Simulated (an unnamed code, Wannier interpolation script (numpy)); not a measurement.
# Co: Hall response at cheaper and tighter settings, part 2 of 3

Aim: repeat the whole chain for Co with tighter settings, and see what each step buys.

unnamed code; PBE, plane waves, spinors with spin–orbit coupling; Wannier interpolation.

So far. Step 5 (The state with spin–orbit coupling, the unnamed code): Against the run before, the free energy moves by -837 meV an atom.

### Step 7. Berry-phase sums

Level of this step: Wannier interpolation of PBE plane-wave DFT on spinors with spin-orbit coupling, norm-conserving fully relativistic potentials; rigid bands, intrinsic parts; majority spin along the axis (Wannier interpolation script (numpy)).

The script again builds its own model from the overlaps and sums it.

File berry.in:

```
seed = w
model = projections
fermi_energy = 18.72751
temperature = 100
threads = 2
electrons = 18
moments = -0.000 -0.000 1.706  -0.000 0.000 1.706
meshes = 18 18 12  42 42 28  66 66 44
reduce_mesh = true
outer_window = 9.63 65.94
frozen_window = 9.63 21.73
subspace_iterations = 15
spread_steps = 150
start = atomic
l_leaves_out = 3 4  # p shells of the metals
broadening = 0.2
plane = -0.5 -0.5 -0.0  1 0 0  0 1 0
plane_points = 61
node_window = 0.2
node_mesh = 14
tight_binding_limit = true
bands_file = bands.tsv
path = 0 0 0  0.5 -0 0  0.33333333 0.33333333 0  0 0 0  0 0 0.5  0.5 -0 0.5
check_window = 1.5
```

Launch:

```
$ python berry.py berry.in
```

Numbers of over 12 decimals in the logs are rounded to 6 here.

The log of the run:

```text
Wannier interpolation of Berry-phase quantities

 bands 92, functions 36, k-points 144 (6 6 4), neighbours 8
 states in the outer window: 56 to 74; frozen: 20 to 24
 subspace: Omega_I = 20.0739 A^2 after 15 iterations; least singular value of the projections 7.87e-02; spread descent 102 steps; share on the trial orbitals 0.9911
 total spread 28.8802 A^2
   n      centre (A)                     spread (A^2)
   1    0.0003    2.1153    1.0177     0.9817
   2    0.0002    2.1247    1.0180     0.9883
   3    1.2537    0.0562    3.0523     0.9817
   4    1.2535    0.0468    3.0525     0.9883
   5    0.0000    1.6413    1.0172     0.9687
   6    0.0000    1.6533    1.0167     0.9939
[...]
sums are averaged over 24 operations of the point group (12 with time reversal)
 Fermi level of the model for 18 electrons at 100 K: 18.7390 eV (+11 meV from the typed one)

 bands on the path within 1.5 eV of the Fermi level: miss against the run's own, r.m.s. 5.5 meV, largest 50 meV (1617 levels)
 model ready after 36 s

 anomalous Hall conductivity at the Fermi level (S/cm)
   mesh            T = 0: yz          zx          xy    |  T: yz          zx          xy       seconds   points summed
   18   18   12          0.0         0.0      -424.3  |         0.0         0.0      -277.1       6.0      3888
   42   42   28          0.0         0.0      -489.4  |         0.0         0.0      -467.5       6.8      4608
   66   66   44          0.0         0.0      -657.0  |         0.0         0.0      -812.0      30.9     13824
 mesh 18 18 12: spin Hall z:xy x:yz y:zx    -170.3    1176.4     174.9; orbital    1758.2    2115.3    1998.2; Nernst   0.000   0.000   3.796
 mesh 42 42 28: spin Hall z:xy x:yz y:zx    -103.3    1087.0     -55.3; orbital    1780.2    2107.1    1904.9; Nernst   0.000   0.000   0.246
 mesh 66 66 44: spin Hall z:xy x:yz y:zx    -102.0    1244.1     -34.0; orbital    1748.3    2116.0    2029.4; Nernst   0.000   0.000  -1.403
 without the off-diagonal position elements, mesh 42 42 28, at T:         0.0         0.0      -467.3
 largest part removed by the averaging on the shifted mesh 18 18 12 (noise of model and mesh): ahc 124, shc 931, ohc 266

 at the Fermi level, T = 100 K: states below 18.002, density of states 1.816 /eV a cell
 anomalous Nernst conductivity yz zx xy (A/(m K)):     0.000     0.000    -1.403
 plasma energies xx yy zz (eV):    6.219    6.219    6.394
 spin moment of the model (muB):    0.000    0.000    3.323
 orbital moment about the atoms (muB):   0.0000   0.0000   0.1818
 spin Hall conductivity ((hbar/e) S/cm); rows current, columns field
   x         0.0        0.0        0.0
             0.0        0.0     1244.1
             0.0       34.0        0.0
   y         0.0        0.0    -1244.1
             0.0        0.0        0.0
           -34.0        0.0        0.0
   z         0.0     -102.0        0.0
           102.0        0.0        0.0
             0.0        0.0        0.0
 orbital (atom-centred) Hall conductivity ((hbar/e) S/cm); rows current, columns field
   x         0.0        0.0        0.0
             0.0        0.0     2116.0
             0.0    -2029.4        0.0
   y         0.0        0.0    -2116.0
             0.0        0.0        0.0
          2029.4        0.0        0.0
   z         0.0     1748.3        0.0
         -1748.3        0.0        0.0
             0.0        0.0        0.0
[...]
curvature map on 61 x 61 points: largest |Omega| x y z (A^2)        0.1        0.2       10.6

 touching points of neighbouring bands within 0.2 eV: 40 found (10 s; the search isn't exhaustive)
    k (fractional)              lower band  E-EF (eV)  Chern number
  -0.0662  -0.0637  -0.2143       20       0.092 line or unresolved
  -0.0004  -0.3211  -0.4875       18      -0.103 line or unresolved
   0.0127   0.0079   0.0250       20      -0.141 line or unresolved
  -0.0013   0.0151   0.0096       20      -0.143 line or unresolved
   0.0153  -0.0042   0.0000       20      -0.144 line or unresolved
   0.4425   0.0036  -0.4940       16       0.011 line or unresolved
  -0.3211   0.0004  -0.4871       18      -0.104 line or unresolved
  -0.0573   0.4131  -0.4485       18       0.146 line or unresolved
   0.0001   0.4448  -0.4967       16       0.009       +1
   0.4132  -0.0570  -0.4477       18       0.150 line or unresolved
   0.3213  -0.3209   0.4873       18      -0.104 line or unresolved
   0.0935   0.0730   0.0000       20      -0.186 line or unresolved
  -0.3215   0.3209   0.4874       18      -0.104 line or unresolved
  -0.3199  -0.0019   0.4871       18      -0.105 line or unresolved
   0.0700   0.0963   0.0000       20      -0.187 line or unresolved
   0.0006  -0.3216   0.4875       18      -0.103 line or unresolved
  -0.0794   0.1670   0.0000       20      -0.183 line or unresolved
   0.0657   0.0636   0.2134       20       0.090 line or unresolved
   0.1634  -0.1025   0.0000       20      -0.190 line or unresolved
   0.1629  -0.0582   0.0000       20      -0.191 line or unresolved
  -0.1054   0.1631   0.0000       20      -0.195 line or unresolved
   0.0236  -0.0044   0.0000       21      -0.072 line or unresolved
  -0.0882   0.1669   0.0000       20      -0.183 line or unresolved
   0.1033  -0.1640   0.0000       20      -0.193 line or unresolved
   0.3540  -0.4126  -0.4492       18       0.140 line or unresolved
  -0.1613   0.1078   0.0000       20      -0.196 line or unresolved
  -0.0955  -0.0707   0.0000       20      -0.187 line or unresolved
   0.1605  -0.0506   0.0000       20      -0.198 line or unresolved
  -0.0897  -0.0774   0.0000       20      -0.185 line or unresolved
  -0.3202   0.3218  -0.4873       18      -0.104 line or unresolved
   0.0669  -0.1325   0.2170       20       0.096 line or unresolved
  -0.1286   0.0622   0.2122       20       0.088 line or unresolved
  -0.4116   0.3541   0.4496       18       0.144 line or unresolved
  -0.0791  -0.0881   0.0000       20      -0.184 line or unresolved
   0.0656   0.0633  -0.2131       20       0.089 line or unresolved
  -0.4115   0.3543  -0.4498       18       0.143 line or unresolved
  -0.0572  -0.3559  -0.4489       18       0.145 line or unresolved
   0.3546  -0.4126   0.4495       18       0.141 line or unresolved
  -0.3539  -0.0577  -0.4504       18       0.134 line or unresolved
  -0.0035   0.0234   0.0000       21      -0.072 line or unresolved

 done after 101 s
```

Run time: 1.7 min. Hardware: 2 threads of Arm Neoverse V1, shared host; peak memory 0.77 GiB.

The model follows the run's bands within 1.5 eV of the Fermi energy to 5.5 meV r.m.s. and 50 meV at worst, inside the 50 and 400 meV that were set as limits.

On the meshes from coarse to fine the Hall conductivity along the spin axis at 100 K reads -277, -467 and -812 S/cm. The last step changes it by about 42 %, so the sum is not converged.

On the meshes from coarse to fine the spin Hall component z:xy at 100 K reads -170, -103 and -102 (hbar/e) S/cm. The last step changes it by about 1 %.

### Step 8. SCF on spinors, the unnamed code

The chain is run anew with the cutoff, the self-consistent mesh, the Wannier mesh and the top of the frozen window raised together, so their effects aren't told apart.

Starting order: parallel moments, majority spin along (0.00, 0.00, 1.00).

File input.yaml:

```yaml
crystal:
  lattice:
    - [2.5074, 0.0, 0.0]
    - [-1.2537, 2.1714720974, 0.0]
    - [0.0, 0.0, 4.0699]
  atoms:
    - { symbol: Co, position: [0.3333333333, 0.6666666667, 0.25], spin: 2.0, spin_axis: [0.0, 0.0, 1.0] }
    - { symbol: Co, position: [0.6666666667, 0.3333333333, 0.75], spin: 2.0, spin_axis: [0.0, 0.0, 1.0] }
kpoints:
  mp_grid: { grid: [12, 12, 7] }
  band_path:
    path:
      - [0.0, 0.0, 0.0]
      - [0.5, 0.0, 0.0]
      - [0.3333333333, 0.3333333333, 0.0]
      - [0.0, 0.0, 0.0]
      - [0.0, 0.0, 0.5]
      - [0.5, 0.0, 0.5]
    npoints: 15
scf:
  occupations: { method: fermi_dirac, width: 0.05 }
  n_extra_bands: 20
  max_iter: 120
hamiltonian:
  xc: pbe
  pseudopotentials: { kind: nc_fr }
magnetization:
  noncollinear: true
  spin_orbit: true
basis:
  ecutwfc: 1310.0
output:
  write_bands: true
  eigenvalues: true
checkpoint:
  write: ck
```

Launch:

```
$ dft run input.yaml --threads 2 --pin off --max-ram 5120MiB --backend cpu --events-out ev --progress --plain --runs-dir out
```

The log of the run:

```text
[...]
Crystal: 2 atoms, lattice volume = 22.160 Å³
Basis set: ecut = 1310 eV, 2359 PW (Γ)
Bands: 54, of which v1, the nominal top of the filled ones, is band 34 counted from 1 (33 counted from 0)
Symmetry: 12 space group operations + 12 with time reversal
[...]
k-points: 76 of 1008 (time reversal used)
Projection manifold: j_resolved (fully-relativistic pseudo-atomic orbitals)
[...]
k-point 0: bands = [... 30 lower, 17.8894, 17.9222, 18.1377, 18.2801, 18.4039, 18.5498, 18.5990, 18.6749, ... 16 higher]
  k-point 1: bands = [... 30 lower, 17.7846, 17.8628, 17.8655, 17.9655, 18.0811, 18.2160, 18.7377, 18.7973, ... 16 higher]
  k-point 2: bands = [... 30 lower, 17.6358, 17.7060, 17.7933, 17.8042, 17.9464, 18.0643, 19.0284, 19.0725, ... 16 higher]
  k-point 75: bands = [... 30 lower, 17.8345, 17.8532, 18.4896, 18.7665, 19.8217, 19.8418, 24.2278, 24.2612, ... 16 higher]
[key lines of the parts left out:]
SCF converged after 11 iterations
Magnetization: |M| = 3.3157 μB,  M = (-0.0000, +0.0000, +3.3157) μB
Free energy (F): -8327.604253 eV
Fermi energy:    18.741505 eV
```

Elapsed: 1.8 min, on 2 threads; peak memory 0.81 GiB; 3.6 min of CPU time.

This step gave:

- Fermi energy: 18.74 eV
- magnetization: 3.316 μB

The run ends ferromagnetic, in the typed pattern.

Against the run before, the free energy moves by -119 meV an atom.

### Step 9. Wannier functions

The Wannier step is made anew for this run.

Trial orbitals: Co 4s, Co 4p and Co 3d (36 spinor functions). The windows are counted from the Fermi energy of the run before: outer to 48.0 eV above it, frozen to 4.0 eV.

input.yaml, the sections that differ from step 8:

```yaml
kpoints:
  mp_grid: { grid: [12, 12, 7] }
checkpoint:
  read: ck
  post_process_only: true
output:
  wannier:
    kmesh: [8, 8, 4]
    projections:
      - { species: Co, l: s, shell: 4 }
      - { species: Co, l: p, shell: 4 }
      - { species: Co, l: d, shell: 3 }
    seedname: w
    disentanglement:
      window: [9.63, 66.74]
      frozen_window: [9.63, 22.74]
      conv_tol: 1.0e-07
      mix: 1.0
    minimise: true
    conv_tol: 1.0e-05
    max_iter: 1500
    write_tb: true
    ahc: { kmesh: [24, 24, 12], sigma_tolerance_s_per_cm: 50.0 }
# crystal, scf, hamiltonian, magnetization, basis: as in step 8
```

The log of the run:

```text
Co: the file doesn't list 4p, so it is added from the neutral free atom
[...]
Crystal: 2 atoms, lattice volume = 22.160 Å³
Basis set: ecut = 1310 eV, 2359 PW (Γ)
Bands: 54, of which v1, the nominal top of the filled ones, is band 34 counted from 1 (33 counted from 0)
Symmetry: 12 space group operations + 12 with time reversal
[...]
k-points: 76 of 1008 (time reversal used)
[...]
k-point 0: bands = [... 30 lower, 17.8894, 17.9222, 18.1377, 18.2801, 18.4039, 18.5498, 18.5990, 18.6749, ... 16 higher]
  k-point 1: bands = [... 30 lower, 17.7846, 17.8628, 17.8655, 17.9655, 18.0811, 18.2160, 18.7377, 18.7973, ... 16 higher]
  k-point 2: bands = [... 30 lower, 17.6358, 17.7060, 17.7933, 17.8042, 17.9464, 18.0643, 19.0284, 19.0725, ... 16 higher]
  k-point 75: bands = [... 30 lower, 17.8345, 17.8532, 18.4896, 18.7665, 19.8217, 19.8418, 24.2278, 24.2612, ... 16 higher]
[...]
[key lines of the parts left out:]
Magnetization: |M| = 3.3157 μB,  M = (-0.0000, +0.0000, +3.3157) μB
Free energy (F): -8327.604253 eV
Fermi energy:    18.741505 eV
```

Wall time 7 min (2 threads); peak memory 3.4 GiB.

This step gave:

- gauge-invariant spread: 19.96 Å²
- total spread: 24.12 Å²
- line searches of the spread: 64
- subspace iterations: 100
- mean miss of frozen states between mesh points: 0.003176 eV

[end of part 2 of 3]

[Logs and program files are shortened in this print: banners, set-up blocks, solver, clock and traceback lines can be left out without a mark of their own.]

[Logs are printed without paths, hosts, clocks, repeated set-up lines and the standing remarks that a program may print on its own settings, such as how far it seeks lower states.]

[Hosts, paths, dates, database ids (printed as entryN), source tags and the programs' standing remarks are cut or masked in the printed files.]

[Where a cell is said to come from a database of computed structures, the database is the Materials Project.]

[Lattice constants of own cells that a recipe calls measured were typed without a cited source.]
